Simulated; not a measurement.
**Angle-resolved view of monolayer H-MoS2**

How far below the vacuum do the levels of monolayer H-MoS2 lie, and where along the normal do they sit?

What experiments report for this system:
- Band energy, valence band maximum at K above that at Gamma: 0.16 eV (scanning tunnelling spectroscopy; monolayer grown on HOPG; 77 K; Difference of STS thresholds assigned to K and Gamma; monolayer on graphite). “Determination of band alignment in the single-layer MoS2/WSe2 heterojunction”, 2015, pmc:4518320.
- Spin–orbit splitting, valence band splitting at K: 144 meV (ARPES, EDC fit, hv=31 eV; MBE-grown epitaxial monolayer islands on graphene/Ir(111); 20 K; From a fit to the energy distribution curve at K; supported on graphene/Ir(111)). “Narrow photoluminescence peak of epitaxial MoS2 on graphene/Ir(111)”, 2018, arxiv:1809.01886.
- Spin–orbit splitting, valence band splitting at K: 145 meV (ARPES; epitaxial monolayer on gold; Literature value cited from ref. 46; epitaxial monolayer on gold, substrate interaction possible). Quoted in “Excitons, trions and Rydberg states in monolayer MoS2 revealed by low temperature photocurrent spectroscopy”, 2020, arxiv:2004.02526.

Main program and level: unnamed code; DFT, PBE, plane-wave PAW, default files, scalar-relativistic, in the first sound run; inputs show where later runs differ.

## 1. The structure

Symmetry: R3m, No. 160, trigonal system. Conventional cell: a = 3.160 Å, b = 3.160 Å, c = 18.450 Å, α = 90.00°, β = 90.00°, γ = 120.00°. Nearest to Mo lie 6 S at 2.39 Å. Nearest to S lie 3 Mo at 2.39 Å. S has 3 Mo at 2.39 Å nearest. Farther neighbours and most contacts between anions are not listed.

## 2. The crystal that the slab is cut from

The crystal itself, as given and without relaxation, is the reference for what the surface changes.

input.yaml

```yaml
crystal:
  lattice:
    - [1.58, 0.9122134253, 6.15]
    - [-1.58, 0.9122134253, 6.15]
    - [0.0, -1.8244268506, 6.15]
  atoms:
    - { symbol: Mo, position: [0.0, 0.0, 0.0] }
    - { symbol: S, position: [0.417, 0.417, 0.417] }
    - { symbol: S, position: [0.25, 0.25, 0.25] }
kpoints:
  mp_grid: { grid: [10, 10, 10] }
scf:
  occupations: { method: fermi_dirac, width: 0.02 }
  n_extra_bands: 12
hamiltonian:
  xc: pbe
  pseudopotentials: { kind: paw }
output:
  forces: true
  stress: true
  efg: { contact_densities: true }
  dos:
    projected: true
    de: 0.05
    e_range: [-30, 12]
    nscf_kmesh: { grid: [14, 14, 14] }
```

Command:

```console
dft run input.yaml --threads 2 --pin off --max-ram 4096MiB --backend cpu --events-out ev --progress --plain --runs-dir out
```

Numbers of over 12 decimals in the logs are rounded to 6 here.

Log:

```text
basis.fft_grid_basis auto: the FFT boxes are laid along the combinations [[1, 0, -1], [0, 1, -1], [0, 0, 1]] of the cell's own vectors, 3.160, 3.160 and 6.415 Å long. The dense box has 24×24×45 points. Along the cell's own vectors, as sized, it would have 45×45×45, 3.52 times as many. Of the 6 symmetry operations that the crystal satisfies within crystal.symmetry.tolerance (time reversal apart; of a slab, those that  [...]
scf.n_extra_bands = 12 over 13 filled bands (N_el = 26.0): the run solves 25 bands
Mo: output.efg is read without spin–orbit coupling, which moves field gradients at and beside such atoms by some per cent and up to a factor of two; PAW files take it under magnetization.noncollinear and magnetization.spin_orbit
Engine: dft, aarch64-unknown-linux-gnu
Pseudopotentials: kind: paw
Pseudopotential: Mo, paw, valence charge 14, recommended cutoff 420 eV (normal), Mo.paw
Pseudopotential: S, paw, valence charge 6, recommended cutoff 420 eV (normal), S.paw
Functional definition: PBE
  parameter kappa = 0.804
  parameter beta = 0.066725
  exchange = pbe_x(kappa = kappa, mu = beta*pi^2/3)
  correlation = pbe_c(beta = beta)
Crystal: 3 atoms, lattice volume = 53.184 Å³
Basis set: ecut = 420 eV, 1011 PW (Γ), FFT grids on a1−a3, a2−a3, a3, exchange–correlation on 48×48×90 points (8 copies of the dense FFT grid, shifted against one another)
Bands: 25, of which v1, the nominal top of the filled ones, is band 13 counted from 1 (12 counted from 0)
Symmetry: 6 space group operations
Space group: R3m (ITA 160), of the structure as read, at distance tolerance 3.8e-5 Å
k-points: 116 of 1000 (time reversal used)
Non-local potential: Mo, projectors of the file, l = 0: 3, l = 1: 2, l = 2: 2, l = 3: 1
Non-local potential: S, projectors of the file, l = 0: 2, l = 1: 2, l = 2: 2
PAW form: soft (Blöchl's): semilocal exchange-correlation on the pseudo side does not see the compensation charge
PAW one-centre angular grid: Mo, 590 points (default); XC on 64 Gauss nodes
PAW one-centre angular grid: S, 110 points (default); XC on 64 Gauss nodes
Initial density: superposition of atomic densities (neutral atoms: chi_scale 0, normalization atom), corrected by the library's trained network
Initial wavefunctions: pseudopotential atomic-orbital guess
Functional: x = pbe(κ = 0.804, μ = 0.219515), c = pbe(β = 0.066725)
SCF iter   1: F=—  HF=-6762.746361 eV  |F-HF|=—  |Δ(HF+E_count)|=         —  Δρ=5.58e-3  dr2=4.19e-3  ethr=1.77e-3  ⟨swp⟩=6.3  Hψ=15747  notcnv=0  defer=121
preconditioner: auto → none  [insulator: Δε(μ)=0.959 eV  Ē_g=13.358 eV  σ=0.020 eV  W_gap=1.00  n_scr=16 (ndim 8)  ℏωp=21.6 eV  f_vac=0.016  D(μ)=0.00/eV (n_scr^D=0)  ε∞_Penn≈3.6]
SCF iter   2: F=—  HF=-6762.750563 eV  |F-HF|=—  |Δ(HF+E_count)|=   4.20e-3  Δρ=2.96e-3  dr2=2.32e-3  ethr=1.61e-5  ⟨swp⟩=2.6  Hψ=5321  notcnv=0  defer=903
SCF iter   3: F=—  HF=-6762.753343 eV  |F-HF|=—  |Δ(HF+E_count)|=   2.78e-3  Δρ=2.62e-3  dr2=9.69e-3  ethr=8.92e-6  ⟨swp⟩=2.0  Hψ=3291  notcnv=0  defer=903  recentre
SCF iter   4: F=—  HF=-6762.752384 eV  |F-HF|=—  |Δ(HF+E_count)|=   9.58e-4  Δρ=5.50e-4  dr2=1.35e-4  ethr=8.92e-6  ⟨swp⟩=2.0  Hψ=3274  notcnv=0  defer=903
SCF iter   5: F=—  HF=-6762.752425 eV  |F-HF|=—  |Δ(HF+E_count)|=   4.04e-5  Δρ=1.16e-4  dr2=1.43e-5  ethr=5.19e-7  ⟨swp⟩=2.0  Hψ=2912  notcnv=0  defer=903
SCF iter   6: F=—  HF=-6762.752422 eV  |F-HF|=—  |Δ(HF+E_count)|=   2.78e-6  Δρ=6.21e-5  dr2=2.02e-6  ethr=5.50e-8  ⟨swp⟩=2.1  Hψ=2625  notcnv=0  defer=903
SCF iter   7: F=—  HF=-6762.752423 eV  |F-HF|=—  |Δ(HF+E_count)|=   8.24e-7  Δρ=1.91e-5  dr2=1.57e-7  ethr=7.78e-9  ⟨swp⟩=2.0  Hψ=2813  notcnv=0  defer=903
SCF iter   8: F=-6762.752423 eV  HF=-6762.752423 eV  |F-HF|=2.69e-8  |Δ(HF+E_count)|=   1.95e-7  Δρ=5.67e-6  dr2=6.97e-9  ethr=3.85e-10  ⟨swp⟩=10.2  Hψ=14145  notcnv=0
SCF 1 converged in 8 iterations: F = -6762.752423 eV  dr2 = 6.97e-9
  greatest PAW one-centre occupation: 0.998 electrons in one spin orbital (limit 2), on the Mo atom at site 0 (counted from 0), in its partial waves of l = 0
NSCF: frozen V_eff on 288 k-points
SCF converged after 8 iterations
Free energy (F): -6762.752423 eV
Harris-Foulkes:  -6762.752423 eV  (|F-HF|=2.69e-8)
Internal energy: -6762.752423 eV  (E = F + TS)
E sigma→0 (E₀):  -6762.752423 eV
Fermi energy:    11.553779 eV
--- Per-component energies (eV) ---
  E_band       = -154.285414
  E_kinetic    = 657.951510
  E_local      = -1989.398901  (includes V_loc(G=0)·N_el)
  E_nonlocal   = 199.331197
  E_hartree    = 768.656539
  E_xc         = -379.222624
  E_vxc        = -405.973619  (∫ρ·V_xc dr)
  E_paw        = -4401.667583  (= ΣΔE_a)
  E_vpaw       = -153.507980  (= ΣTr[D̂ρ^β])
  E_aug_tail   = 0.000037  (compensation charges beyond the density's cutoff)
  E_ewald      = -1618.402598
  E_smearing   = -0.000000  (= −TS)
  E_closure    = 0.000000  (closes the sum)
  Σ components = -6762.752423   (vs F -6762.752423, Δ=0.00e0)
--- Forces (eV/Å), atoms counted from 1 ---
  atom   1  Mo     0.00000000    -0.00000000     0.08646813
  atom   2  S      0.00000000     0.00000000     0.43477371
  atom   3  S     -0.00000000    -0.00000000    -0.52126482
  max |Σ_I F_I| component: 2.30e-5 eV/Å
--- Stress (GPa, compression-positive) ---
        4.550634       0.000000       0.000000
        0.000000       4.550634       0.000000
        0.000000       0.000000       6.953106
  P = ⅓ Tr σ = 5.3515 GPa (53.515 kbar)
--- PAW observables at the nuclei: V_zz in 10²¹ V/m², potentials from the cell's mean, atoms counted from 1 ---
  atom   1  Mo V_zz =    -7.995329   η = 0.0000   by run symmetry: allowed
            electrostatic potential = -6351.310025 V   contact ρ = 595255.541473 e/Å³
  atom   2  S  V_zz =    -5.543418   η = 0.0000   by run symmetry: allowed
            electrostatic potential = -1636.822633 V   contact ρ = 19771.249909 e/Å³
  atom   3  S  V_zz =    -5.772411   η = 0.0000   by run symmetry: allowed
            electrostatic potential = -1636.831334 V   contact ρ = 19771.142828 e/Å³
--- Band table (eV; the first three rows and the last of 116) ---
  k-point 0: bands = [... 9 lower, 8.7432, 8.7432, 9.8203, 9.9178, 13.1094, 13.1094, 13.5304, 13.5304, ... 8 higher]
  k-point 1: bands = [... 9 lower, 8.2248, 8.5051, 9.8266, 10.0760, 13.0111, 13.0790, 13.3238, 13.4100, ... 8 higher]
  k-point 2: bands = [... 9 lower, 7.9891, 8.2098, 9.6405, 9.8179, 12.4064, 13.0171, 13.3552, 13.8897, ... 8 higher]
  k-point 115: bands = [... 9 lower, 7.5934, 8.7705, 8.7705, 11.0948, 13.2047, 13.2047, 13.3971, 13.3971, ... 8 higher]
```

Wall time 25 s (2 threads of Arm Neoverse V1, shared host); peak memory 0.47 GiB; 50 s of CPU time.

This step gave:

```
free energy                                    : -6762.7524 eV
Fermi energy                                   : 11.55 eV
symmetry operations                            : 6
pressure                                       : 5.351 GPa
gap on the k-mesh                              : 0.9526 eV
zero of energy                                 : valence-band maximum
share of occupied states in no projected shell : 0.0108 of the occupied states in the window
```

Recipe: projected DOS times atomic cross section and asymmetry factor (unpolarised light, 45° from the beam), occupied states only, Fermi edge at 77 K, a Lorentzian width of 0.1 eV growing by 0.03 eV per eV of binding energy, and a resolution of 0.3 eV. Curves are cut 10 eV under the photon energy, above any shell that the free atom's threshold puts out of reach, or at the lower edge of the window: 16.7 eV at 150 eV, 16.7 eV at 1486.7 eV and 16.7 eV at 5950 eV. Matrix elements of the solid and inelastic losses aren't modelled, nor non-dipole terms, which matter above 3 keV.

How the area divides among the shells (%):

| shell | 150 eV | 1486.7 eV | 5950 eV |
| --- | --- | --- | --- |
| Mo 5s | 0.4 | 1.0 | 3.7 |
| Mo 4d | 26.5 | 44.9 | 24.7 |
| S 3s | 19.5 | 31.3 | 58.0 |
| S 3p | 53.6 | 22.6 | 13.1 |

## 3. Relaxing the atoms

System of this step: MoS2. The cell holds 3 atoms: 2 S and 1 Mo. Its edges and angles: a = 3.160 Å, b = 3.160 Å, c = 18.081 Å, α = 90.0°, β = 90.0°, γ = 120.0°. It derives from MoS2. How the cell was made: sheets cut from a layered crystal; 1 sheet. Regions: L1, 1 atom (1 S); L2, 1 atom (1 Mo); L3, 1 atom (1 S). Vacuum lies along c.

The cut or typed positions aren't at rest, and spectra shift with geometry, so the relaxation comes first. A dispersion term is on.

input.yaml

```yaml
crystal:
  lattice:
    - [3.16, 0.0, 0.0]
    - [-1.58, 2.736640276, 0.0]
    - [0.0, 0.0, 18.08115]
  atoms:
    - { symbol: S, position: [0.0, 0.0, 0.585203375] }
    - { symbol: Mo, position: [0.666666667, 0.333333333, 0.499829933] }
    - { symbol: S, position: [0.0, 0.0, 0.414796625] }
kpoints:
  mp_grid: { grid: [12, 12, 1] }
scf:
  occupations: { method: fermi_dirac, width: 0.02 }
  n_extra_bands: 8
hamiltonian:
  xc: pbe
  pseudopotentials: { kind: paw }
  dispersion: d3bj
output:
  forces: true
  write_potential: true
  volumetric_format: []
relax:
  f_tol: 0.03
  max_steps: 45
  cell: { fix: [c, alpha, beta] }
```

Log:

```text
[...]
Crystal: 3 atoms, lattice volume = 156.362 Å³
Basis set: ecut = 420 eV, 3013 PW (Γ), exchange–correlation on 48×48×250 points (8 copies of the dense FFT grid, shifted against one another)
Bands: 21, of which v1, the nominal top of the filled ones, is band 13 counted from 1 (12 counted from 0)
Symmetry: 6 space group operations
[...]
k-points: 19 of 144 (time reversal used)
[...]
SCF iter   1: F=—  HF=-6763.745403 eV  |F-HF|=—  |Δ(HF+E_count)|=         —  Δρ=3.35e-3  dr2=7.61e-3  ethr=1.77e-3  ⟨swp⟩=9.4  Hψ=2695  notcnv=0
[...]
SCF iter   8: F=-6763.753779 eV  HF=-6763.753779 eV  |F-HF|=5.43e-8  |Δ(HF+E_count)|=   1.29e-7  Δρ=6.04e-6  dr2=6.51e-8  ethr=3.85e-10  ⟨swp⟩=9.4  Hψ=2752  notcnv=0
SCF 1 converged in 8 iterations: F = -6763.753779 eV  dr2 = 6.51e-8
[...]
relax step   1: F+E_penalty+E_count = -6763.75377892 eV  Δ(F+E_penalty+E_count) = +0.000e0 eV  max|allowed force component| = 5.369e-1 eV/Å  Δτ_max = 0.0000 Å  P = +0.746 GPa  Ω = 156.362 Å³  fix = [c, alpha, beta]  reactions: c +1.529 GPa  (8 SCF iters, dr2 threshold 1.00e-7 eV, accepted)
Crystal: 3 atoms, lattice volume = 153.773 Å³
Basis set: ecut = 420 eV, 2989 PW (Γ), exchange–correlation on 48×48×250 points (8 copies of the dense FFT grid, shifted against one another)
[...]
iter 1 solved again at ethr=3.56e-5 eV; its pass at ethr=3.10e-3 eV (dr2=9.26e-3 eV) is discarded
[...]
SCF iter   8: F=-6763.758570 eV  HF=-6763.758570 eV  |F-HF|=1.70e-8  |Δ(HF+E_count)|=   2.28e-8  Δρ=6.33e-6  dr2=4.50e-8  ethr=1.15e-9  ⟨swp⟩=11.2  Hψ=2636  notcnv=0
SCF 2 converged in 8 iterations: F = -6763.758570 eV  dr2 = 4.50e-8
relax step   2: F+E_penalty+E_count = -6763.75856993 eV  Δ(F+E_penalty+E_count) = -4.791e-3 eV  max|allowed force component| = 2.787e-1 eV/Å  Δτ_max = 0.0495 Å  P = -0.097 GPa  Ω = 153.773 Å³  energy of the carried Pulay correction = +1.025e-4 eV  fix = [c, alpha, beta]  reactions: c -0.911 GPa  (8 SCF iters, dr2 threshold 3.00e-7 eV, accepted)
Crystal: 3 atoms, lattice volume = 155.699 Å³
[...]
SCF iter   7: F=-6763.766267 eV  HF=-6763.766267 eV  |F-HF|=2.88e-8  |Δ(HF+E_count)|=  2.70e-10  Δρ=5.13e-6  dr2=4.00e-8  ethr=1.15e-9  ⟨swp⟩=11.7  Hψ=2686  notcnv=0
SCF 3 converged in 7 iterations: F = -6763.766267 eV  dr2 = 4.00e-8
relax step   3: F+E_penalty+E_count = -6763.76626744 eV  Δ(F+E_penalty+E_count) = -7.698e-3 eV  max|allowed force component| = 7.531e-3 eV/Å  Δτ_max = 0.0212 Å  P = -0.000 GPa  Ω = 155.699 Å³  energy of the carried Pulay correction = +2.607e-5 eV  fix = [c, alpha, beta]  reactions: c -0.025 GPa  (7 SCF iters, dr2 threshold 3.00e-7 eV, accepted)
[...]
SCF iter   7: F=-6763.766235 eV  HF=-6763.766235 eV  |F-HF|=3.64e-12  |Δ(HF+E_count)|=  3.18e-11  Δρ=8.88e-8  dr2=1.07e-11  ethr=1.00e-12  ⟨swp⟩=7.8  Hψ=1930  notcnv=0
SCF 4 converged in 7 iterations: F = -6763.766235 eV  dr2 = 1.07e-11
relax step   4: F+E_penalty+E_count = -6763.76623541 eV  Δ(F+E_penalty+E_count) = +3.203e-5 eV  max|allowed force component| = 7.516e-3 eV/Å  Δτ_max = 0.0000 Å  P = +0.000 GPa  Ω = 155.699 Å³  fix = [c, alpha, beta]  reactions: c -0.025 GPa  stress off target by 1.24e-2 GPa on what of the cell is left free  SCF on the basis re-selected at this cell (its energy is not comparable with the rows above)  (7 SCF iters)
basis re-selected at this cell: Δ(F+E_penalty+E_count) = +3.203e-5 eV, ΔP = +0.000 GPa vs the last step (what re-selecting the basis moved, of the pressure what is left beyond the Pulay correction that the steps carried, after the strain that the cell walked since its last selection, with what the two solves' SCF thresholds leave and, on support functions, any second-order correction that the steps lacked; it is no m [...]
WARN: The output density's exchange-correlation potential varies sharply where the density is thin. Do not read a vacuum level from v_tot or v_xc, or from such a field of the output density. On a cell that repeats whose density bears no net charge and no dipole along the vacuum's axis use v_es (v_loc + v_h of the components); under efield.dipole_correction with no amplitude use v_es + v_field, which holds any externa [...]
SCF converged after 7 iterations
Free energy (F): -6763.766235 eV
[...]
Internal energy: -6763.766235 eV  (E = F + TS)
E sigma→0 (E₀):  -6763.766235 eV
Fermi energy:    0.525181 eV
[...]
--- Forces (eV/Å), atoms counted from 1 ---
  atom   1  S      0.00000000     0.00000000    -0.00751624
  atom   2  Mo     0.00000000     0.00000000     0.00530116
  atom   3  S      0.00000000     0.00000000     0.00221543
  max |Σ_I F_I| component: 3.40e-7 eV/Å
--- Stress (GPa, compression-positive) ---
        0.012384       0.000000       0.000000
        0.000000       0.012384      -0.000000
        0.000000      -0.000000      -0.024652
  P = ⅓ Tr σ = 0.0000 GPa (0.000 kbar)
--- Band table (eV; the first three rows and the last of 19) ---
  k-point 0: bands = [... 9 lower, -2.2212, -1.8110, -1.8110, -0.4505, 2.4757, 2.4757, 2.7108, 2.7108, ... 4 higher]
  k-point 1: bands = [... 9 lower, -2.6711, -1.9799, -1.5262, -0.4934, 2.3367, 2.4134, 2.5914, 2.6584, ... 4 higher]
  k-point 2: bands = [... 9 lower, -2.5156, -2.3767, -1.4560, -0.7063, 1.9415, 2.2771, 2.3161, 3.0740, ... 4 higher]
  k-point 18: bands = [... 9 lower, -3.9158, -3.2844, -2.5667, -0.3649, 1.4151, 2.6680, 3.2511, 4.6401, ... 4 higher]
--- Relaxed structure (3 steps of the walk, 3 accepted, 1 SCFs on fresh bases) ---
  F+E_penalty+E_count = -6763.76623541 eV   max|allowed force component| = 7.516e-3 eV/Å   (the final SCF, on the basis selected at the relaxed cell)
  cell:  # Å, volume = 155.6994 Å³
    - [3.153299, 0, 0]
    - [-1.576649, 2.730837, 0]
    - [0, 0, 18.08115]
  atoms:
    - { symbol: S, position: [-1.0789376402672596e-17, -2.4671622759395378e-17, 0.586664] }
    - { symbol: Mo, position: [0.666667, 0.333333, 0.499937] }
[...]
```

Wall time 11 s (2 threads); peak memory 0.4 GiB; 21 s of CPU time.

Step by step:

| step | energy less that of the first step (eV) | largest force component (eV/Å) | pressure (GPa) | volume (Å³) |
| --- | --- | --- | --- | --- |
| 1 | 0.0000 | 0.5369 | 0.75 | 156.36 |
| 2 | -0.0048 | 0.2787 | -0.10 | 153.77 |
| 3 | -0.0125 | 0.0075 | 0.00 | 155.70 |
| 4* | -0.0125 | 0.0075 | 0.00 | 155.70 |

Relaxation steps marked * repeat the geometry before them on a plane-wave basis chosen anew for their cell, so energy and pressure can jump there.

The run keeps the 6 symmetry operations that it works with, so distortions that break them were not tested.

| cell as run | before | after | change |
| --- | --- | --- | --- |
| a (Å) | 3.160 | 3.153 | -0.2 % |
| b (Å) | 3.160 | 3.153 | -0.2 % |

The atoms that moved most (Å, along periodic axes as changes of fractional coordinates times the final cell, across vacuum about the mean position):

| atom | dx | dy | dz | length |
| --- | --- | --- | --- | --- |
| S3 | 0.000 | 0.000 | -0.028 | 0.028 |
| S1 | 0.000 | 0.000 | 0.026 | 0.026 |

Final coordinates:

```xyz
3
Lattice="3.1533 0.0000 0.0000 -1.5766 2.7308 0.0000 0.0000 0.0000 18.0812" Properties=species:S:1:pos:R:3
S     0.0000    0.0000   10.6076
Mo    1.5766    0.9103    9.0394
S     0.0000    0.0000    7.4717
```

This step gave:

| Item | Value |
| --- | --- |
| free energy | -6763.7662 eV |
| Fermi energy | 0.5252 eV |
| pressure | 3.85e-5 GPa |
| gap on the k-mesh | 1.780 eV |
| ionisation potential, upper face | 5.919 eV |
| upper vacuum level less the lowest empty level (Kohn–Sham affinity) | 4.139 eV |
| ionisation potential, lower face | 5.919 eV |

The relaxation ends with a largest force component of 0.0075 eV/Å.

[end of part 1 of 3]

[Logs are printed without paths, hosts, clocks, repeated set-up lines and the standing remarks that a program may print on its own settings, such as how far it seeks lower states.]

[Hosts, paths, dates, database ids (printed as entryN), source tags and the programs' standing remarks are cut or masked in the printed files.]

[Maps of the electrostatic potential energy from the program leave out the sawtooth potential of an applied field or a dipole correction, so their vacuum need not be flat; work functions include it.]
